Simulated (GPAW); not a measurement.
# In K ELNES/XANES of In (Im-3m) from DFT

What does one-electron theory with a core hole give for the In K edge of In (Im-3m)?

Calculated with GPAW 26.7.0; X-ray absorption from dipole matrix elements to empty bands, plane-wave PAW LDA.

This is a report of a sequence of runs, with most program output left out.

This is not the structure that In takes at ambient pressure and room temperature (space group No. 139); it is a model or a phase of other conditions.

### 1. Set-up

The structure is cubic, space group Im-3m (No. 229). The conventional cell has a = 3.765 Å, b = 3.765 Å, c = 3.765 Å, α = 90.00°, β = 90.00°, γ = 90.00°. Nearest to In lie 8 In at 3.26 Å.

Coordinates:

```
In
1.0
    -1.88253    1.88253    1.88253
     1.88253   -1.88253    1.88253
     1.88253    1.88253   -1.88253
In
1
Direct
  0.00000 0.00000 0.00000
```

### 2. The field without a hole

A plain self-consistent run shows whether there is a gap, which decides the set-up of the core-hole run.

The input, scf.py:

```python
import numpy as np
from ase import Atoms
from ase.parallel import parprint, paropen
from gpaw import GPAW, PW, FermiDirac, Mixer, MixerDif, setup_paths
from gpaw.test import gen
setup_paths.insert(0, '.')
gen('In', name='nch1s', xcname='LDA', corehole=(1, 0, 0), write_xml=True)
from gpaw.mpi import world
world.barrier()

atoms = Atoms('In',
    cell=[[-1.88252524, 1.88252524, 1.88252524],
     [1.88252524, -1.88252524, 1.88252524],
     [1.88252524, 1.88252524, -1.88252524]],
    scaled_positions=[[0, 0, 0]],
    pbc=True)
atoms.calc = calc = GPAW(legacy_gpaw=True, mode=PW(430, force_complex_dtype=True), xc='LDA', setups={0: 'nch1s'},
    kpts={'size': (9, 9, 9), 'gamma': True}, occupations=FermiDirac(0.05),
    charge=0, mixer=Mixer(0.1, 5, 50), maxiter=150,
    convergence={'density': 0.0001, 'eigenstates': 1e-6}, txt='scf.txt')
energy = atoms.get_potential_energy() + calc.get_reference_energy()
ef = calc.get_fermi_level()
out = dict(energy=energy, fermi=ef, forces=atoms.get_forces().tolist())
parprint(f'all-electron energy {energy:.4f} eV, Fermi level {ef:.4f} eV')
ev = np.array([[calc.get_eigenvalues(k, s) for k in range(len(calc.get_ibz_k_points()))] for s in range(calc.get_number_of_spins())])
out['homo'], out['lumo'], out['counts'] = ev[ev < ef].max(), ev[ev > ef].min(), sorted(set((ev < ef).sum((0, 2)).tolist()))
out['filled'] = (ev[:, 0] < ef).sum(1).tolist()
import json
with paropen('out.json', 'w') as f:
    json.dump(out, f)
```

Launch:

```console
OMP_NUM_THREADS=1 mpirun -n 4 gpaw python scf.py
```

Wall time 4 s (4 MPI ranks of Intel Xeon Platinum 8488C (Sapphire Rapids), shared host); peak memory 0.15 GiB.

The mesh shows no gap, so the system is treated as a metal and the core electron is put at the Fermi level (neutral cell).

### 3. Spectrum without a core hole, In atom 1

This cheap baseline ignores the attraction of the hole: it shows the absorber's empty states as they are in the ground state. The data set with a hole of occupation 0 only carries the core orbital.

The absorber has 8 In at 3.26 Å and 6 In at 3.77 Å (cube and octahedron, as in bcc, site symmetry m-3m).

The input, xas.py:

```python
import numpy as np
from ase import Atoms
from ase.parallel import parprint, paropen
from gpaw import GPAW, PW, FermiDirac, Mixer, MixerDif, setup_paths
from gpaw.test import gen
setup_paths.insert(0, '.')
gen('In', name='nch1s', xcname='LDA', corehole=(1, 0, 0), write_xml=True)
from gpaw.mpi import world
world.barrier()

atoms = Atoms('In',
    cell=[[-1.88252524, 1.88252524, 1.88252524],
     [1.88252524, -1.88252524, 1.88252524],
     [1.88252524, 1.88252524, -1.88252524]],
    scaled_positions=[[0, 0, 0]],
    pbc=True)
atoms.calc = calc = GPAW(legacy_gpaw=True, mode=PW(430, force_complex_dtype=True), xc='LDA', setups={0: 'nch1s'},
    kpts={'size': (13, 13, 13), 'gamma': True}, occupations=FermiDirac(0.1),
    charge=0, mixer=Mixer(0.1, 5, 50), maxiter=150,
    convergence={'density': 0.0001, 'eigenstates': 1e-6}, txt='scf.txt')
energy = atoms.get_potential_energy() + calc.get_reference_energy()
ef = calc.get_fermi_level()
out = dict(energy=energy, fermi=ef, forces=atoms.get_forces().tolist())
parprint(f'all-electron energy {energy:.4f} eV, Fermi level {ef:.4f} eV')
ev = np.array([[calc.get_eigenvalues(k, s) for k in range(len(calc.get_ibz_k_points()))] for s in range(calc.get_number_of_spins())])
out['homo'], out['lumo'], out['counts'] = ev[ev < ef].max(), ev[ev > ef].min(), sorted(set((ev < ef).sum((0, 2)).tolist()))
out['filled'] = (ev[:, 0] < ef).sum(1).tolist()

from ase.units import Ha
from gpaw.xas import dipole_matrix_elements
nb = int(calc.get_number_of_electrons() / 2) + 19
top = nb
nscf = calc.fixed_density(kpts={'size': (10, 10, 10), 'gamma': True},
    convergence={'eigenstates': 1.0}, txt='nscf.txt')
nscf.diagonalize_full_hamiltonian(nbands=nb)
cell = atoms.cell.array
ops = [cell.T @ U.T @ np.linalg.inv(cell.T) for U in nscf.wfs.kd.symmetry.op_scc]
E = np.arange(-25, 34, 0.1)
fwhm = np.interp(E, [4, 25], [7.91, 7.91])
Y, X, zero, highest = 0, 0, 1e9, 1e9
for spin in range(nscf.get_number_of_spins()):
    wfs = nscf.wfs
    mine = wfs.bd.get_slice()  # this rank's bands
    A = dipole_matrix_elements(wfs.setups[0])
    eps = np.zeros((wfs.kd.nibzkpts, nb))
    d = np.zeros((3, A.shape[1], wfs.kd.nibzkpts, nb), complex)
    for kpt in wfs.kpt_u:
        if kpt.s == spin and 0 in kpt.P_ani:
            eps[kpt.k, mine] = kpt.eps_n * Ha
            d[:, :, kpt.k, mine] = (kpt.weight * wfs.nspins / 2) ** 0.5 * np.inner(A, kpt.P_ani[0])
    world.sum(eps)
    world.sum(d)
    T = np.einsum('amkn,bmkn->abkn', d, d.conj()).real
    T = sum(np.einsum('ai,ijkn,bj->abkn', R, T, R) for R in ops) / len(ops)
    empty = eps > ef
    zero, highest = min(zero, eps[empty].min()), min(highest, eps[:, top - 1].min())
    lines = [(eps, T, empty)] if spin == 0 else lines + [(eps, T, empty)]
for eps, T, empty in lines:
    f = np.einsum('aakn->akn', T).reshape(3, -1)
    x = eps.ravel() - zero
    w = np.interp(x, E, fwhm) / 2.35482
    g = np.exp(-0.5 * ((E[:, None] - x) / w) ** 2) / (w * (2 * np.pi) ** 0.5)
    Y = Y + (f * empty.ravel()) @ g.T
    X = X + (f * ~empty.ravel()) @ g.T
out.update(E=E.round(2).tolist(), xas=Y.tolist(), xes=X.tolist(), zero=zero, valid=highest - zero, nk=len(eps), nb=nb)
for i in range(0, len(E), 10):
    parprint(f'{E[i]:7.2f}', *(f'{v:10.3e}' for v in Y[:, i]))
import json
with paropen('out.json', 'w') as f:
    json.dump(out, f)
```

Launch:

```console
OMP_NUM_THREADS=1 mpirun -n 4 gpaw python xas.py
```

It took 8 s on 4 MPI ranks; peak memory 0.2 GiB; 31 s of CPU time.

The In K spectrum, In atom 1, no core hole (energy from the lowest empty level; intensity scaled to a mean of 1 over the first 20 eV):

```
E (eV)  intensity
  -2.0       0.30
  -1.5       0.37
  -1.0       0.44
  -0.5       0.51
   0.0       0.59
   0.5       0.67
   1.0       0.75
   1.5       0.83
   2.0       0.91
   2.5       0.98
   3.0       1.05
   3.5       1.11
   4.0       1.16
   4.5       1.20
   5.0       1.23
   5.5       1.24
   6.0       1.25
   6.5       1.24
   7.0       1.23
   7.5       1.20
   8.0       1.17
   8.5       1.14
   9.0       1.10
   9.5       1.06
  10.0       1.02
  10.5       0.99
  11.0       0.96
  11.5       0.94
  12.0       0.92
  12.5       0.91
  13.0       0.90
  13.5       0.90
  14.0       0.90
  14.5       0.91
  15.0       0.91
  15.5       0.92
  16.0       0.92
  16.5       0.93
  17.0       0.93
  17.5       0.93
  18.0       0.93
  18.5       0.93
  19.0       0.93
  19.5       0.93
  20.0       0.93
  20.5       0.93
  21.0       0.93
  21.5       0.93
  22.0       0.94
  22.5       0.95
  23.0       0.96
  23.5       0.97
  24.0       0.98
  24.5       0.99
  25.0       1.01
  25.5       1.02
  26.0       1.03
  26.5       1.04
  27.0       1.05
  27.5       1.05
  28.0       1.04
  28.5       1.03
  29.0       1.02
  29.5       1.00
  30.0       0.97
  30.5       0.94
  31.0       0.91
  31.5       0.88
  32.0       0.84
```

Main maxima below 29 eV (height): 6.0 eV (1.25) and 27.4 eV (1.05). A K edge sees empty p states on the absorber.

The same matrix elements for filled bands give the In K emission of In atom 1 (ground-state approximation; energy from the lowest empty level, largest value 1):

```
E (eV)  emission
-24.00      0.00
-23.25      0.00
-22.50      0.00
-21.75      0.00
-21.00      0.00
-20.25      0.00
-19.50      0.00
-18.75      0.00
-18.00      0.00
-17.25      0.01
-16.50      0.01
-15.75      0.01
-15.00      0.01
-14.25      0.02
-13.50      0.03
-12.75      0.04
-12.00      0.06
-11.25      0.09
-10.50      0.12
 -9.75      0.17
 -9.00      0.23
 -8.25      0.30
 -7.50      0.39
 -6.75      0.49
 -6.00      0.59
 -5.25      0.70
 -4.50      0.80
 -3.75      0.89
 -3.00      0.96
 -2.25      1.00
 -1.50      0.99
 -0.75      0.96
  0.00      0.88
  0.75      0.78
  1.50      0.66
  2.25      0.54
  3.00      0.42
```

Emission maxima: -1.8 eV (1.00).

### 4. Reference energy of the supercell

The photon energy needs a difference of total energies, so the cell and mesh of the coming hole run are first run without a hole.

Changes to scf.py since step 2:

```diff
@@ -10,10 +10,17 @@
 
-atoms = Atoms('In',
-    cell=[[-1.88252524, 1.88252524, 1.88252524],
-     [1.88252524, -1.88252524, 1.88252524],
-     [1.88252524, 1.88252524, -1.88252524]],
-    scaled_positions=[[0, 0, 0]],
+atoms = Atoms('In8',
+    cell=[[-3.76505048, 3.76505048, 3.76505048],
+     [3.76505048, -3.76505048, 3.76505048],
+     [3.76505048, 3.76505048, -3.76505048]],
+    scaled_positions=[[0, 0, 0],
+     [0, 0, 0.5],
+     [0, 0.5, 0],
+     [0.5, 0, 0],
+     [0, 0.5, 0.5],
+     [0.5, 0, 0.5],
+     [0.5, 0.5, 0],
+     [0.5, 0.5, 0.5]],
     pbc=True)
 atoms.calc = calc = GPAW(legacy_gpaw=True, mode=PW(430, force_complex_dtype=True), xc='LDA', setups={0: 'nch1s'},
-    kpts={'size': (9, 9, 9), 'gamma': True}, occupations=FermiDirac(0.05),
+    kpts={'size': (5, 5, 5), 'gamma': True}, occupations=FermiDirac(0.1),
     charge=0, mixer=Mixer(0.1, 5, 50), maxiter=150,
```

Launch:

```console
OMP_NUM_THREADS=1 mpirun -n 4 gpaw python scf.py
```

Wall time 14 s (4 MPI ranks); peak memory 0.22 GiB; 54 s of CPU time.

Reference energy: -1278701.031 eV with the cores included.

### 5. Spectrum with XCH, In atom 1

The holes are 6.5 Å apart. In GPAW the data set carries the hole's charge, so charge=0 means a charged cell and charge=-1 a neutral one. The excited electron is kept in the cell, where it fills the lowest empty states and screens the hole. After the field has converged, empty bands are computed with the density fixed and the dipole matrix elements are summed.

Changes to xas.py since step 3:

```diff
@@ -6,3 +6,3 @@
 setup_paths.insert(0, '.')
-gen('In', name='nch1s', xcname='LDA', corehole=(1, 0, 0), write_xml=True)
+gen('In', name='fch1s', xcname='LDA', corehole=(1, 0, 1), write_xml=True)
 from gpaw.mpi import world
@@ -10,11 +10,18 @@
 
-atoms = Atoms('In',
-    cell=[[-1.88252524, 1.88252524, 1.88252524],
-     [1.88252524, -1.88252524, 1.88252524],
-     [1.88252524, 1.88252524, -1.88252524]],
-    scaled_positions=[[0, 0, 0]],
+atoms = Atoms('In8',
+    cell=[[-3.76505048, 3.76505048, 3.76505048],
+     [3.76505048, -3.76505048, 3.76505048],
+     [3.76505048, 3.76505048, -3.76505048]],
+    scaled_positions=[[0, 0, 0],
+     [0, 0, 0.5],
+     [0, 0.5, 0],
+     [0.5, 0, 0],
+     [0, 0.5, 0.5],
+     [0.5, 0, 0.5],
+     [0.5, 0.5, 0],
+     [0.5, 0.5, 0.5]],
     pbc=True)
-atoms.calc = calc = GPAW(legacy_gpaw=True, mode=PW(430, force_complex_dtype=True), xc='LDA', setups={0: 'nch1s'},
-    kpts={'size': (13, 13, 13), 'gamma': True}, occupations=FermiDirac(0.1),
-    charge=0, mixer=Mixer(0.1, 5, 50), maxiter=150,
+atoms.calc = calc = GPAW(legacy_gpaw=True, mode=PW(430, force_complex_dtype=True), xc='LDA', setups={0: 'fch1s'},
+    kpts={'size': (5, 5, 5), 'gamma': True}, occupations=FermiDirac(0.1),
+    charge=-1, mixer=Mixer(0.1, 5, 50), maxiter=150,
     convergence={'density': 0.0001, 'eigenstates': 1e-6}, txt='scf.txt')
@@ -30,10 +37,9 @@
 from gpaw.xas import dipole_matrix_elements
-nb = int(calc.get_number_of_electrons() / 2) + 19
-top = nb
-nscf = calc.fixed_density(kpts={'size': (10, 10, 10), 'gamma': True},
-    convergence={'eigenstates': 1.0}, txt='nscf.txt')
-nscf.diagonalize_full_hamiltonian(nbands=nb)
+nb = int(calc.get_number_of_electrons() / 2) + 130
+top, nb = nb, nb + 8 + nb // 12
+nscf = calc.fixed_density(kpts={'size': (5, 5, 5), 'gamma': True}, nbands=nb,
+    convergence={'bands': top, 'eigenstates': 5e-3}, maxiter=60, txt='nscf.txt')
 cell = atoms.cell.array
 ops = [cell.T @ U.T @ np.linalg.inv(cell.T) for U in nscf.wfs.kd.symmetry.op_scc]
-E = np.arange(-25, 34, 0.1)
+E = np.arange(-6, 34, 0.1)
 fwhm = np.interp(E, [4, 25], [7.91, 7.91])
```

Launch:

```console
OMP_NUM_THREADS=1 mpirun -n 4 gpaw python xas.py
```

It took 46 s on 4 MPI ranks; peak memory 0.3 GiB; 3.1 min of CPU time.

The In K spectrum, In atom 1, excited-electron core hole (neutral cell) (energy from the lowest empty level; intensity scaled to a mean of 1 over the first 20 eV):

```
E (eV)  intensity
 -2.00       0.43
 -1.25       0.56
 -0.50       0.69
  0.25       0.82
  1.00       0.95
  1.75       1.07
  2.50       1.16
  3.25       1.23
  4.00       1.27
  4.75       1.28
  5.50       1.26
  6.25       1.22
  7.00       1.16
  7.75       1.09
  8.50       1.02
  9.25       0.96
 10.00       0.91
 10.75       0.88
 11.50       0.86
 12.25       0.85
 13.00       0.86
 13.75       0.86
 14.50       0.88
 15.25       0.89
 16.00       0.90
 16.75       0.90
 17.50       0.91
 18.25       0.91
 19.00       0.91
 19.75       0.91
 20.50       0.91
 21.25       0.92
 22.00       0.93
 22.75       0.94
 23.50       0.96
 24.25       0.97
 25.00       0.99
 25.75       1.00
 26.50       1.00
 27.25       1.00
 28.00       0.98
 28.75       0.95
 29.50       0.92
 30.25       0.88
 31.00       0.84
 31.75       0.79
```

Main maxima below 28 eV (height): 4.6 eV (1.28) and 26.4 eV (1.00). 

### 6. With and without the hole

Both curves are counted from their own zero, so only the shift of weight within the empty states shows.

```
E (eV)  no hole   XCH
  -2.0     0.30  0.43
  -1.0     0.44  0.60
   0.0     0.59  0.78
   1.0     0.75  0.95
   2.0     0.91  1.10
   3.0     1.05  1.21
   4.0     1.16  1.27
   5.0     1.23  1.27
   6.0     1.25  1.23
   7.0     1.23  1.16
   8.0     1.17  1.07
   9.0     1.10  0.98
  10.0     1.02  0.91
  11.0     0.96  0.87
  12.0     0.92  0.85
  13.0     0.90  0.86
  14.0     0.90  0.87
  15.0     0.91  0.88
  16.0     0.92  0.90
  17.0     0.93  0.90
  18.0     0.93  0.91
  19.0     0.93  0.91
  20.0     0.93  0.91
  21.0     0.93  0.92
  22.0     0.94  0.93
  23.0     0.96  0.95
  24.0     0.98  0.97
  25.0     1.01  0.99
  26.0     1.03  1.00
  27.0     1.05  1.00
  28.0     1.04  0.98
  29.0     1.02  0.94
  30.0     0.97  0.89
  31.0     0.91  0.84
```

With each curve scaled to its own mean, the area from −2 to 6 eV with the hole is 8.0 against 6.9, and the centre of weight from −1 to 20 eV moves by -0.4 eV: the hole pulls the absorber's empty states down.

### 7. Outcome

```json
{
  "absorber and edge": "In K, atom 1 of the ground-state input (counted from 1)",
  "surroundings": "8 In at 3.26 Å and 6 In at 3.77 Å (cube and octahedron, as in bcc, site symmetry m-3m)",
  "highest intensity below 24 eV": "4.6 eV above the zero, height 1.28"
}
```

The In K edge of atom 1, with 8 In at 3.26 Å and 6 In at 3.77 Å (cube and octahedron, as in bcc, site symmetry m-3m), has its highest intensity of the first 24 eV at 4.6 eV above the zero, 1.3 times the mean level of the first 20 eV (Gaussian full width 7.91 eV). With each curve scaled to its own mean, the area from −2 to 6 eV with the hole is 8.0 against 6.9, and the centre of weight from −1 to 20 eV moves by -0.4 eV: the hole pulls the absorber's empty states down. The script folds with a Gaussian, whereas the core hole's own line is a Lorentzian, so the onset is too steep and the first peak too high. The structure is a computed Materials Project entry and may be a hypothetical form.

[Logs are printed without paths, hosts, clocks, repeated set-up lines and the standing remarks that a program may print on its own settings, such as how far it seeks lower states.]

[Hosts, paths, dates, database ids (printed as entryN), source tags and the programs' standing remarks are cut or masked in the printed files.]

[Lists of maxima count a maximum above −3 eV only where it reaches 4 % of the highest in the window and stands out from its surroundings by 2 % of it (1.5 % where it reaches 55 %); shoulders and weaker maxima are passed over, and of the rest the first, up to two pre-edge ones and the few strongest are named.]
